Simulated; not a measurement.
## Vibrations at H_i in YOF (P4/nmm)

Aim: the vibrational modes that H_i brings to YOF (P4/nmm) at charge +1. Model: a cell of 48 host atoms with 1 H put in, relaxed beforehand.

Method: plane-wave PAW DFT, LDA; finite-displacement force constants among the atoms nearest to a defect, the others at rest.

**1. The structure**

The cell holds 49 atoms: 16 Y, 16 O, 16 F and 1 H. Cell: a = 7.541 Å, b = 7.541 Å, c = 10.711 Å, α = 90.0°, β = 90.0°, γ = 90.0°. It derives from YOF (space group P4/nmm). Nearest the centre at fractional (0.612, 0.500, 0.703): H49 at 0.14 Å, O45 at 0.88 Å, Y43 at 2.14 Å, O46 at 2.14 Å, O34 at 2.14 Å, F48 at 2.30 Å, Y44 at 2.31 Å, Y32 at 2.32 Å. The cell carries charge +1.

Coordinates:

```xyz
49
Lattice="7.5415 0.0000 0.0000 0.0000 7.5415 0.0000 0.0000 0.0000 10.7107" Properties=species:S:1:pos:R:3 pbc="T T T"
Y     1.8704   -0.0007    3.8086
Y     0.0118    1.8785    1.5588
O    -0.0007   -0.0007    2.6797
O     1.8926    1.8796    2.6873
F     1.8906    1.8896    0.0006
F     0.0102   -0.0018   -0.0023
Y     1.8587   -0.0014    9.2094
Y    -0.0272    1.8888    6.8914
O    -0.0207   -0.0011    8.0423
O     1.8995    1.9000    8.0424
F     1.8710    1.8969    5.3660
F     0.0198   -0.0004    5.3718
Y     1.8932    3.7698    3.8167
Y     0.0116    5.6615    1.5590
O     0.0107    3.7699    2.6842
O     1.8926    5.6603    2.6876
F     1.8913    5.6490    0.0008
F     0.0509    3.7696    0.0016
Y     1.8673    3.7695    9.2042
Y    -0.0270    5.6504    6.8914
O     0.0097    3.7695    8.0793
O     1.8996    5.6388    8.0425
F     1.8706    5.6430    5.3663
F    -0.0460    3.7697    5.3885
Y     5.6713   -0.0007    3.8097
Y     3.7721    1.8747    1.5452
O     3.7763   -0.0007    2.6866
O     5.6606    1.8894    2.6793
F     5.6942    1.8825    0.0053
F     3.7819   -0.0008   -0.0112
Y     5.6495   -0.0013    9.1860
Y     3.7085    1.7586    6.8253
O     3.7576   -0.0014    8.0319
O     5.6067    1.9388    8.0338
F     5.6365    1.8349    5.3684
F     3.7207   -0.0013    5.3532
Y     5.6529    3.7698    3.8139
Y     3.7721    5.6652    1.5455
O     3.7664    3.7700    2.6577
O     5.6607    5.6506    2.6797
F     5.6935    5.6567    0.0058
F     3.7931    3.7691   -0.0727
Y     5.7720    3.7698    9.3246
Y     3.7090    5.7795    6.8253
O     3.8204    3.7696    7.9157
O     5.6071    5.6007    8.0348
F     5.6371    5.7050    5.3691
F     3.8115    3.7702    5.3667
H     4.6519    3.7673    7.3925
```

The cell's shortest repeat is 7.5 Å.

**2. Vibrational modes, charge +1**

Forces under small displacements give the force constants. A mode that lives on the defect needs only the atoms around it, at up to six displacements each.

The 8 atoms nearest to the defect's light atom are displaced in turn, the others stay at rest.

File phon.qp1/input.yaml:

```yaml
crystal:
  lattice:
    - [7.54145302, 0.0, 0.0]
    - [0.0, 7.54145302, 0.0]
    - [0.0, 0.0, 10.71065542]
  atoms:
    - { symbol: "Y", position: [0.24801720136, -9.559381e-05, 0.35558653542] }
    - { symbol: "Y", position: [0.00156433451, 0.24909031992, 0.14554106717] }
    - { symbol: O, position: [-9.265023e-05, -8.624299e-05, 0.25018740354] }
    - { symbol: O, position: [0.2509659127, 0.24923747868, 0.25090031134] }
    - { symbol: F, position: [0.25069363673, 0.25056734261, 5.923384e-05] }
    - { symbol: F, position: [0.0013460557, -0.0002394661, -0.00021278388] }
    - { symbol: "Y", position: [0.24646997362, -0.00018727553, 0.85983408267] }
    - { symbol: "Y", position: [-0.00361055508, 0.25045065194, 0.64341248746] }
    - { symbol: O, position: [-0.00274945154, -0.00014365749, 0.75086885352] }
    - { symbol: O, position: [0.2518747537, 0.25194229923, 0.75087437702] }
    - { symbol: F, position: [0.2480967585, 0.25153400504, 0.50099921769] }
    - { symbol: F, position: [0.00262378177, -5.836354e-05, 0.50153661659] }
    - { symbol: "Y", position: [0.2510365617, 0.49988296976, 0.35635049268] }
    - { symbol: "Y", position: [0.00153579762, 0.75071364547, 0.14555695628] }
    - { symbol: O, position: [0.00141612943, 0.49988676626, 0.25061438429] }
    - { symbol: O, position: [0.25095488137, 0.75055878804, 0.25092620903] }
    - { symbol: F, position: [0.25078718587, 0.74905884158, 7.404183e-05] }
    - { symbol: F, position: [0.00675419563, 0.4998543977, 0.00014527673] }
    - { symbol: "Y", position: [0.24760893092, 0.49983199631, 0.85935050344] }
    - { symbol: "Y", position: [-0.00357892773, 0.74924628184, 0.64341533429] }
    - { symbol: O, position: [0.00128831038, 0.49983514587, 0.75432468683] }
    - { symbol: O, position: [0.25189046851, 0.74770453093, 0.7508871098] }
    - { symbol: F, position: [0.24804312561, 0.74826715901, 0.50102626971] }
    - { symbol: F, position: [-0.00610172159, 0.4998651402, 0.50310004734] }
    - { symbol: "Y", position: [0.75201597469, -8.887169e-05, 0.35569677522] }
    - { symbol: "Y", position: [0.50018541714, 0.24858985059, 0.14427065873] }
    - { symbol: O, position: [0.50073326558, -9.568131e-05, 0.25083159454] }
    - { symbol: O, position: [0.75060059256, 0.25053362618, 0.25014826573] }
    - { symbol: F, position: [0.7550587511, 0.24962453725, 0.0004906185] }
    - { symbol: F, position: [0.50147888142, -0.00011051527, -0.00104346487] }
    - { symbol: "Y", position: [0.7491290005, -0.00016606561, 0.85765315388] }
    - { symbol: "Y", position: [0.49175171819, 0.23318766003, 0.63724103627] }
    - { symbol: O, position: [0.49826275137, -0.00018321985, 0.74989955349] }
    - { symbol: O, position: [0.74344628994, 0.25709014845, 0.75007739809] }
    - { symbol: F, position: [0.74740215251, 0.24330661203, 0.50122422252] }
    - { symbol: F, position: [0.49336965736, -0.00017637188, 0.49980535095] }
    - { symbol: "Y", position: [0.74957561912, 0.49988180036, 0.35608338957] }
    - { symbol: "Y", position: [0.50018469267, 0.75121354065, 0.14429932125] }
    - { symbol: O, position: [0.49942318702, 0.49990183544, 0.2481394678] }
    - { symbol: O, position: [0.75060980154, 0.74927812015, 0.25019260222] }
    - { symbol: F, position: [0.75495436472, 0.75007679684, 0.00053701791] }
    - { symbol: F, position: [0.50296623486, 0.49978138152, -0.00679072669] }
    - { symbol: "Y", position: [0.76537057617, 0.49987332546, 0.87059103932] }
    - { symbol: "Y", position: [0.4918127451, 0.76636999787, 0.63724280639] }
    - { symbol: O, position: [0.5065869935, 0.49984429625, 0.73904553787] }
    - { symbol: O, position: [0.74350966886, 0.74265695796, 0.75016669471] }
    - { symbol: F, position: [0.74748767739, 0.75648645176, 0.50128534839] }
    - { symbol: F, position: [0.50540547229, 0.49993104904, 0.50106200946] }
    - { symbol: H, position: [0.61684501403, 0.49953950964, 0.69020354251] }
  host:
    repeats: [2, 2, 2]
    atoms:
      - { symbol: "Y", position: [0.5, 0.0, 0.71316734] }
      - { symbol: "Y", position: [0.0, 0.5, 0.28683266] }
      - { symbol: O, position: [0.0, 0.0, 0.5] }
      - { symbol: O, position: [0.5, 0.5, 0.5] }
      - { symbol: F, position: [0.5, 0.5, 0.0] }
      - { symbol: F, position: [0.0, 0.0, 0.0] }
total_charge: 1
basis:
  ecutwfc: 420
  xc_grid: 2
hamiltonian:
  xc: lda
kpoints:
  mp_grid: { grid: [1, 1, 1] }
scf:
  occupations: { method: fermi_dirac, width: 0.01 }
  max_iter: 60
output: {}
checkpoint:
  read: "../qp1.relax_smeared.run"
  write: "../phon.qp1.run"
  compress: false
  write_wavefunctions: false
  write_every: 100000
phonons:
  supercell: [1, 1, 1]
  displaced_sites: [31, 33, 42, 43, 44, 45, 47, 48]
```

Command:

```bash
> dft run input.yaml --threads 4 --pin off --max-ram 7536MiB --backend cpu --events-out ev --progress --plain --runs-dir out
```

Numbers of over 12 decimals in the logs are rounded to 6 here.

The log of the run:

```text
[... repeated set-up lines and file paths are left out, and long positions are rounded to six places ...]
Engine: dft, aarch64-unknown-linux-gnu
Pseudopotentials: kind: paw
Pseudopotential: Y, paw, valence charge 11, recommended cutoff 420 eV (normal), Y.paw
Pseudopotential: O, paw, valence charge 6, recommended cutoff 420 eV (normal), O.paw
Pseudopotential: F, paw, valence charge 7, recommended cutoff 420 eV (normal), F.paw
Pseudopotential: H, paw, valence charge 1, recommended cutoff 420 eV (normal), H.paw
Functional definition: SPW92
  exchange = slater_x
  correlation = pw_c
Crystal: 49 atoms, lattice volume = 609.153 Å³
Basis set: ecut = 420 eV, 11907 PW (Γ), exchange–correlation on 108×108×144 points (8 copies of the dense FFT grid, shifted against one another)
Bands: 241, of which v1, the nominal top of the filled ones, is band 192 counted from 1 (191 counted from 0)
Symmetry: 1 space group operations
k-points: 1
Non-local potential: Y, projectors of the file, l = 0: 3, l = 1: 2, l = 2: 2, l = 3: 1
Non-local potential: O, projectors of the file, l = 0: 2, l = 1: 2, l = 2: 1
Non-local potential: F, projectors of the file, l = 0: 2, l = 1: 2, l = 2: 1
Non-local potential: H, projectors of the file, l = 0: 2, l = 1: 1
PAW form: soft (Blöchl's): semilocal exchange-correlation on the pseudo side does not see the compensation charge
PAW frozen core: Y, regenerated for the run's functional, and the local potential with it (the file was generated under x = pbe(κ = 0.804, μ = 0.219515), c = pbe(β = 0.066725))
PAW frozen core: O, regenerated for the run's functional, and the local potential with it (the file was generated under x = pbe(κ = 0.804, μ = 0.219515), c = pbe(β = 0.066725))
PAW frozen core: F, regenerated for the run's functional, and the local potential with it (the file was generated under x = pbe(κ = 0.804, μ = 0.219515), c = pbe(β = 0.066725))
PAW one-centre angular grid: Y, 590 points (default); XC on 64 Gauss nodes
PAW one-centre angular grid: O, 110 points (default); XC on 64 Gauss nodes
PAW one-centre angular grid: F, 110 points (default); XC on 64 Gauss nodes
PAW one-centre angular grid: H, 110 points (default); XC on 64 Gauss nodes
Initial density: read from a saved state, or passed on in memory by an earlier SCF of this step, an earlier step, the calling program or the single point that the run made first
Initial wavefunctions: those read from a saved state, or passed on in memory by an earlier step or the calling program
Functional: x = slater, c = lda
iter 1 solved again at ethr=4.60e-12 eV; its pass at ethr=3.10e-3 eV (dr2=1.77e-8 eV) is discarded
SCF iter   1: F=—  HF=-81643.717674 eV  |F-HF|=—  |Δ(HF+E_count)|=         —  Δρ=1.85e-6  dr2=1.77e-8  ethr=4.60e-12  ⟨swp⟩=3.0  Hψ=677  notcnv=0
preconditioner: auto → Resta (q_TF=auto, 2.526 Å⁻¹)  ε∞=3.8  [insulator: Δε(μ)=4.763 eV  Ē_g=16.966 eV  σ=0.010 eV  W_gap=1.00  n_scr=156 (ndim 8)  ℏωp=28.2 eV  f_vac=0.056  D(μ)=0.00/eV (n_scr^D=0)  ε∞_Penn≈3.8]
SCF iter   2: F=—  HF=-81643.717674 eV  |F-HF|=—  |Δ(HF+E_count)|=   2.84e-9  Δρ=7.10e-7  dr2=3.41e-9  ethr=4.60e-12  ⟨swp⟩=2.0  Hψ=397  notcnv=0
SCF iter   3: F=—  HF=-81643.717674 eV  |F-HF|=—  |Δ(HF+E_count)|=  1.46e-10  Δρ=3.95e-7  dr2=1.30e-9  ethr=1.00e-12  ⟨swp⟩=2.0  Hψ=345  notcnv=0
SCF iter   4: F=—  HF=-81643.717674 eV  |F-HF|=—  |Δ(HF+E_count)|=  1.31e-10  Δρ=3.05e-7  dr2=4.68e-10  ethr=1.00e-12  ⟨swp⟩=2.0  Hψ=349  notcnv=0
SCF iter   5: F=-81643.717674 eV  HF=-81643.717674 eV  |F-HF|=2.91e-11  |Δ(HF+E_count)|=  7.28e-11  Δρ=5.65e-8  dr2=1.70e-11  ethr=1.00e-12  ⟨swp⟩=4.0  Hψ=899  notcnv=0
SCF 1 converged in 5 iterations: F = -81643.717674 eV  dr2 = 1.70e-11
[...]
SCF 2 converged in 9 iterations: F = -81643.717631 eV  dr2 = 1.06e-12
[...]
SCF 3 converged in 4 iterations: F = -81643.717631 eV  dr2 = 2.92e-12
[...]
SCF 4 converged in 9 iterations: F = -81643.717619 eV  dr2 = 2.63e-12
[...]
SCF 5 converged in 4 iterations: F = -81643.717611 eV  dr2 = 2.39e-12
[...]
SCF 6 converged in 9 iterations: F = -81643.717616 eV  dr2 = 2.71e-12
[...]
SCF 7 converged in 4 iterations: F = -81643.717628 eV  dr2 = 3.47e-12
[...]
SCF 8 converged in 9 iterations: F = -81643.717638 eV  dr2 = 1.04e-12
[...]
SCF 9 converged in 4 iterations: F = -81643.717624 eV  dr2 = 2.93e-12
[...]
SCF 10 converged in 9 iterations: F = -81643.717614 eV  dr2 = 2.93e-12
[...]
SCF 11 converged in 4 iterations: F = -81643.717616 eV  dr2 = 2.28e-12
[...]
SCF 12 converged in 9 iterations: F = -81643.717621 eV  dr2 = 2.78e-12
[...]
SCF 13 converged in 4 iterations: F = -81643.717623 eV  dr2 = 3.46e-12
[...]
SCF 14 converged in 8 iterations: F = -81643.717662 eV  dr2 = 4.08e-12
[...]
SCF 45 converged in 4 iterations: F = -81643.717612 eV  dr2 = 2.21e-12
[...]
SCF 46 converged in 9 iterations: F = -81643.717635 eV  dr2 = 2.80e-12
[...]
SCF 47 converged in 4 iterations: F = -81643.717635 eV  dr2 = 2.32e-12
[...]
SCF 48 converged in 9 iterations: F = -81643.717626 eV  dr2 = 1.79e-12
[...]
SCF 49 converged in 4 iterations: F = -81643.717611 eV  dr2 = 3.16e-12
SCF converged after 5 iterations
Free energy (F): -81643.717674 eV
Harris-Foulkes:  -81643.717674 eV  (|F-HF|=2.91e-11)
Internal energy: -81643.717674 eV  (E = F + TS)
E sigma→0 (E₀):  -81643.717674 eV
Fermi energy:    11.056819 eV
--- Per-component energies (eV) ---
  E_band       = -1588.180155
  E_kinetic    = 11042.879135
  E_local      = -21684.739418  (includes V_loc(G=0)·N_el)
  E_nonlocal   = 2870.454361
  E_hartree    = 7552.103526
  E_xc         = -5203.699823
  E_vxc        = -6347.354184  (∫ρ·V_xc dr)
  E_paw        = -48950.545310  (= ΣΔE_a)
  E_vpaw       = -2573.699606  (= ΣTr[D̂ρ^β])
  E_aug_tail   = 0.072326  (compensation charges beyond the density's cutoff)
  E_ewald      = -27278.878614
  E_core_change = 8.636144  (= ΣΔE_core)
  E_smearing   = -0.000000  (= −TS)
  E_closure    = 0.000000  (closes the sum)
  E_deformation_potential = 18.955813  (in the stress; not in F)
  Σ components = -81643.717674   (vs F -81643.717674, Δ=0.00e0)
--- Forces (eV/Å), atoms counted from 1 ---
  atom   1  Y     -0.00067794    -0.00065378    -0.00165435
  atom   2  Y     -0.00010722    -0.00085339     0.00184316
  [... 18 atoms left out ...]
  atom  21  O     -0.00287147     0.00076513    -0.00098520
  [... 10 atoms left out ...]
  atom  32  Y     -0.00016171     0.00168996    -0.00228836
  [... 1 atom left out ...]
  atom  34  O     -0.00108122     0.00023039     0.00151438
  [... 8 atoms left out ...]
  atom  43  Y      0.00663056     0.00000153     0.00306281
  atom  44  Y      0.00274984    -0.00030771    -0.00043955
  atom  45  O      0.00113937    -0.00027314    -0.00603011
  atom  46  O     -0.00190422    -0.00112185    -0.00154569
  atom  47  F     -0.00008320     0.00221630    -0.00070528
  atom  48  F      0.00059058    -0.00047764    -0.00091466
  atom  49  H     -0.00051523     0.00129981     0.00651504
  max |Σ_I F_I| component: 3.14e-6 eV/Å
--- Band table (eV) ---
  k-point 0: bands = ["-31.2135", "-31.1719", "-31.0507", "-31.0155", [... 233 left out ...] "16.3757", "16.3845", "16.4872", "16.8373"]
--- Phonons: 48 displaced members + reference (amplitude 0.0025 Å, Σ member SCF iterations 314) ---
  symmetry images taken by strict's conditions (phonons.symmetry_images: auto; settled by no image being taken that strict refuses)
  force constants formed among 8 of 49 sites (Y 31, O 33, Y 42, Y 43, O 44, O 45, F 47, H 48); the other 41 at rest. The modes move the named sites alone.
  the frequencies, the zero-point energy and the sums are of the block with the acoustic sum rule laid on its rows. Row sums over every site: 4.1e-4 eV/Å² at the most
  transpose residual: 4.5e-4 eV/Å²
  largest component of a force at the reference: 6.6e-3 eV/Å on a named site, 5.1e-3 eV/Å on a site at rest
  frequencies among the named sites at Γ of the cell (cm⁻¹): 129.14 163.37 168.74 178.92 195.19 198.38 209.62 213.44 236.82 241.63 256.99 281.53 317.99 328.99 380.63 391.70 433.63 436.09 484.44 511.95 514.59 810.05 989.80 3463.05
  unstable modes among the named sites: 0
  frequencies as built, with no sum rule (cm⁻¹): 129.14 163.37 168.74 178.92 195.18 198.38 209.61 213.44 236.82 241.62 256.99 281.53 317.99 328.99 380.63 391.70 433.62 436.08 484.44 511.95 514.59 810.04 989.76 3463.05
  zero-point energy: 0.715183 eV/cell   skipped modes (ω ≤ 0): 0
  not written: the harmonic force-constant file, the file of eigenvectors (these modes' are written with the force constants), the density of states and the dispersion, which are of every site
```

Elapsed: 2.7 min, on 4 threads of Arm Neoverse V2, shared host; peak memory 0.8 GiB; 9.8 min of CPU time.

Frequencies (cm⁻¹): 129, 163, 169, 179, 195, 198, 210, 213, 237, 242, 257, 282, 318, 329, 381, 392, 434, 436, 484, 512, 515, 810, 990, 3463.

The highest modes, neighbours within 0.3 cm⁻¹ together, with the atoms that hold the largest share of the mass-weighted motion:

```tsv
mode (cm⁻¹)	modes	mostly on	share
3463	1	H49	0.94
990	1	H49	0.98
810	1	H49	0.93
515	1	3 O atoms	0.97
512	1	3 O atoms	0.97
484	1	2 O atoms	0.96
436	1	3 O atoms	0.91
434	1	3 O atoms	0.99
392	1	3 O atoms	0.97
381	1	3 O atoms	0.60
329	1	3 O atoms	0.88
318	1	3 O atoms	0.86
```

Displacements in the mode at 3463 cm⁻¹, the longest set to 1:

```tsv
atom	x	y	z
H49	0.84	0.00	-0.54
O45	-0.05	0.00	0.03
```

The same force constants with one atom's mass changed (harmonic; one of equivalent atoms and modes; a selection: the three modes with most weight on each atom were tried, and rows pass where the shift fits the atom's share). 0.113 u is the muon, whose zero-point motion makes the harmonic value poor.

```tsv
atom	mass (u)	new mass (u)	mode (cm⁻¹)	with the new mass (cm⁻¹)	old over new
H49	1.008	0.113	3463	10047	0.345
H49	1.008	0.113	990	2921	0.339
H49	1.008	0.113	810	2347	0.345
H49	1.008	2.014	3463	2523	1.372
H49	1.008	2.014	990	709	1.395
H49	1.008	2.014	810	597	1.357
H49	1.008	3.016	3463	2121	1.633
H49	1.008	3.016	990	589	1.679
O45	15.999	17.999	515	501	1.028
O34	15.999	17.999	484	473	1.024
O34	15.999	17.999	434	419	1.034
O34	15.999	17.999	392	384	1.021
O45	15.999	17.999	381	371	1.025
O45	15.999	17.999	318	306	1.040
```

**3. Outcome**

| Property | Result |
| --- | --- |
| atoms displaced | 8 |
| highest modes | 3463, 990, 810, 515 cm⁻¹ |
| highest mode lies on | H49, share 0.94 |

In words: The highest mode among the displaced atoms lies at 3463 cm⁻¹, with a share of 0.94 on H49. More than 3 % above the host's highest zone-centre mode (618 cm⁻¹, from a linear-response run of the host's unit cell, which may be at another functional or a lower cutoff, so it is good to some per cent) lie 3463 cm⁻¹ (H49), 990 cm⁻¹ (H49), 810 cm⁻¹ (H49). A mode above the host's spectrum can't spread into the crystal, and holding atoms can only lower the highest mode, so that one is local unless the host has higher modes off the zone centre. In the relaxed cell the nearest neighbours of H49 are O45 at 0.98 Å, O34 at 2.16 Å and O46 at 2.16 Å. Deuterium moves the 3463 cm⁻¹ mode to 2523 cm⁻¹, a ratio of 1.372 against √2 = 1.414 for a hydrogen on a fixed wall. These values are harmonic: anharmonicity lowers a free stretch of hydrogen by some per cent, and for hydrogen in a short hydrogen bond or a bridge it is much larger. Limits: harmonic modes at zero temperature, the far atoms held, one cell of 49 atoms sampled at the zone centre, and LDA's own bond lengths, which move frequencies by a few per cent.

[Logs are printed without paths, hosts, clocks, repeated set-up lines and the standing remarks that a program may print on its own settings, such as how far it seeks lower states.]

[Hosts, paths, dates, database ids (printed as entryN), source tags and the programs' standing remarks are cut or masked in the printed files.]

[For some hosts the program warned that the k-mesh of the response run may be too coarse for force constants and the static dielectric constant; such warnings are not shown here.]
